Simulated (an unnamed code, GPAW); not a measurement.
# Cost against accuracy in the optics of CdIBr (model structure), part 2 of 2

How far do the settings move the optical read-outs of CdIBr (model structure)? The cell was made here by substitution or stacking, whether or not such a phase is known. The cell is first relaxed with the unnamed code.

GPAW 26.7.0; DFT, PBE, plane-wave PAW (GPAW data sets), scalar-relativistic, RPA, optical limit.

So far. Step 3 (Ground state): There is a gap, 2.54 eV on this mesh (points off the mesh can give less), so no carriers' term is needed. Step 6 (Broadening, 0.3 eV): The static polarisability hardly moves (1.828 to 1.825 Å) and the strongest peak hardly moves (5.753 to 5.744 eV).

### Step 9. Scissors of 2 eV

The gap is opened by hand; the transitions move up and the static response falls.

File df.py:

```python
from gpaw.response.df import DielectricFunction

df = DielectricFunction('full.gpw', frequencies={'type': 'nonlinear', 'domega0': 0.03, 'omega2': 8},
                        ecut=50,
                        eta=0.2,
                        nbands=57,
                        truncation='2D',
                        eshift=2,
                        txt='df.txt')
for direction in ['x']:
    df.get_polarizability(xc='RPA', direction=direction, filename=f'df_{direction}.csv')
```

Command:

```console
> OMP_NUM_THREADS=1 python df.py
```

Numbers of over 12 decimals in the logs are rounded to 6 here.

The program printed:

```text
Using integrator: PointIntegrator
NonLinearFrequencyDescriptor(from 0.000 to 34.562 eV, 414 points)
Nonperiodic BCs:  [False False  True]
Using integrator: PointIntegrator
NonLinearFrequencyDescriptor(from 0.000 to 34.562 eV, 414 points)
Nonperiodic BCs:  [False False  True]

Calculating chi0 body with:
    Ground state adapter containing:
    Number of spins: 1
    Number of kpoints: 324
    Number of irreducible kpoints: 37
    Number of completely occupied states: 13
    Number of partially occupied states: 13

    Linear response parametrization:
    q_c: [0.0, 0.0, 0.0]
[...]
Calculating chi0 optical extensions with:
    Ground state adapter containing:
    Number of spins: 1
    Number of kpoints: 324
    Number of irreducible kpoints: 37
    Number of completely occupied states: 13
    Number of partially occupied states: 13

    Linear response parametrization:
    Number of frequency points: 414
    Planewave cutoff: 50.0
    Number of bands: 57
    Number of planewaves: 257
    Broadening (eta): 0.2
Integrating chi0 head and wings.

Symmetries of q_c:
    Direct symmetries (Uq -> q): 6
    Indirect symmetries (TUq -> q): 6
In total 12 allowed symmetries.

37 groups of equivalent kpoints. 88.580247% reduction.

Integral kind: spectral function wings
```

This step gave:

```
static polarisability along x : 1.396 Å
strongest absorbance peak     : 7.753 eV
peak absorbance               : 15.94 %
```

The runs together. Absorbance of the free sheet against photon energy; read off at these points:

```tsv
photon energy (eV)	base run (%)	scissors of 2 eV (%)
0.00	0	0
0.50	0.00404	0.00141
1.00	0.0176	0.00582
1.50	0.0470	0.0138
2.00	0.115	0.0267
2.50	0.405	0.0468
3.00	1.08	0.0790
3.50	2.31	0.135
4.00	3.38	0.255
4.50	6.51	0.753
5.00	7.66	1.82
5.50	10.5	3.63
5.77	12.2	4.73
6.00	9.81	5.03
6.50	7.16	9.18
7.00	7.92	10.5
7.50	8.14	13.8
7.73	8.26	15.9
8.00	8.68	12.8
8.15	8.73	11.1
8.50	7.27	9.27
9.00	7.56	10.1
9.22	8.25	10.3
9.50	7.73	10.2
10.00	6.45	10.7
10.50	5.66	8.98
11.00	5.71	9.22
11.50	5.36	9.34
12.00	4.51	7.78
12.50	4.93	6.79
13.00	4.36	6.81
13.50	4.33	6.38
14.00	4.42	5.36
14.50	4.47	5.80
15.00	4.48	5.13
15.50	3.72	5.05
16.00	3.30	5.11
16.50	3.11	5.14
17.00	2.97	5.15
```

The static polarisability goes from 1.83 to 1.40 Å and the strongest peak goes from 5.75 to 7.75 eV.

### Step 10. Fewer bands

Transitions reach only as high as the empty bands summed, and the bands left out also lower the static response.

Edit df.py of step 9 so:

```diff
@@ -5,5 +5,4 @@
                         eta=0.2,
-                        nbands=57,
+                        nbands=27,
                         truncation='2D',
-                        eshift=2,
                         txt='df.txt')
```

Command:

```console
> OMP_NUM_THREADS=1 python df.py
```

The program printed:

```text
Using integrator: PointIntegrator
NonLinearFrequencyDescriptor(from 0.000 to 25.447 eV, 367 points)
Nonperiodic BCs:  [False False  True]
Using integrator: PointIntegrator
NonLinearFrequencyDescriptor(from 0.000 to 25.447 eV, 367 points)
Nonperiodic BCs:  [False False  True]

Calculating chi0 body with:
    Ground state adapter containing:
    Number of spins: 1
    Number of kpoints: 324
    Number of irreducible kpoints: 37
    Number of completely occupied states: 13
    Number of partially occupied states: 13

    Linear response parametrization:
    q_c: [0.0, 0.0, 0.0]
[...]
Calculating chi0 optical extensions with:
    Ground state adapter containing:
    Number of spins: 1
    Number of kpoints: 324
    Number of irreducible kpoints: 37
    Number of completely occupied states: 13
    Number of partially occupied states: 13

    Linear response parametrization:
    Number of frequency points: 367
    Planewave cutoff: 50.0
    Number of bands: 27
    Number of planewaves: 257
    Broadening (eta): 0.2
Integrating chi0 head and wings.

Symmetries of q_c:
    Direct symmetries (Uq -> q): 6
    Indirect symmetries (TUq -> q): 6
In total 12 allowed symmetries.

37 groups of equivalent kpoints. 88.580247% reduction.

Integral kind: spectral function wings
```

Read-outs, printed or worked out from the files:

```
static polarisability along x : 1.790 Å
strongest absorbance peak     : 5.769 eV
peak absorbance               : 12.22 %
```

The runs together. The absorbance of the free sheet by photon energy; read off at these points:

```tsv
photon energy (eV)	base run (%)	fewer bands (%)
0.00	0	0
0.50	0.00404	0.00402
1.00	0.0176	0.0175
1.50	0.0470	0.0467
2.00	0.115	0.114
2.50	0.405	0.401
3.00	1.08	1.06
3.50	2.31	2.27
4.00	3.38	3.35
4.50	6.51	6.38
5.00	7.66	7.58
5.50	10.5	10.3
5.77	12.2	12.2
6.00	9.81	10.0
6.50	7.16	-
7.00	7.92	-
7.50	8.14	-
8.00	8.68	-
8.15	8.73	-
8.50	7.27	-
9.00	7.56	-
9.22	8.25	-
9.50	7.73	-
10.00	6.45	-
10.50	5.66	-
11.00	5.71	-
11.50	5.36	-
12.00	4.51	-
12.50	4.93	-
13.00	4.36	-
13.50	4.33	-
14.00	4.42	-
14.50	4.47	-
15.00	4.48	-
15.50	3.72	-
16.00	3.30	-
16.50	3.11	-
17.00	2.97	-
```

The static polarisability goes from 1.83 to 1.79 Å.

### Step 11. Result

Missteps, static runs and runs along another axis are left out of this table.

The series side by side:

```tsv
no.	run	static polarisability along x (Å)
1	dielectric function, RPA	1.828
2	broadening, 0.3 eV	1.825
3	scissors of 2 eV	1.396
4	fewer bands	1.790
```

### Step 12. Summary of results

```
static polarisability along x : 1.83 Å
strongest absorbance peak     : 5.75 eV
peak absorbance               : 12.3 %
```

What this shows: The static polarisability, missteps apart, moves most in “scissors of 2 eV” (-24 %) and “fewer bands” (-2 %). It changes by under 1 % in “broadening, 0.3 eV”. In the base run the highest peak of the absorbance is 12.3 % of normally incident light, at 5.75 eV (E ∥ x, up to 17 eV). Across the runs of step 11 the static polarisability along x runs from 1.40 Å (scissors of 2 eV) to 1.83 Å (dielectric function, RPA). Excitons and phonon-assisted transitions are missing; PBE gaps are as a rule too small, which pulls the onset down and the polarisability up. Spin-orbit coupling is left out although heavy atoms are present. The sum runs over mesh points, so small or evenly spaced maxima can still be ripples of the mesh. The curves end at 17 eV, about where the summed bands run out. GPAW gives the polarisability directly, with the Coulomb interaction cut off across the sheet. In this version of GPAW the matrix elements of the optical limit are incomplete, which can lower ε − 1 by up to a tenth where first-row anions or d states rule, and shift it by more in d metals. Besides steps told in other documents, this task had 1 step that the program refused or didn't finish; those not told in a step above aren't shown.

[Machine, clock and banner lines and Python warnings are left out of the logs.]

[Logs are printed without paths, hosts, clocks, repeated set-up lines and the standing remarks that a program may print on its own settings, such as how far it seeks lower states.]

[Hosts, paths, dates, database ids (printed as entryN), source tags and the programs' standing remarks are cut or masked in the printed files.]
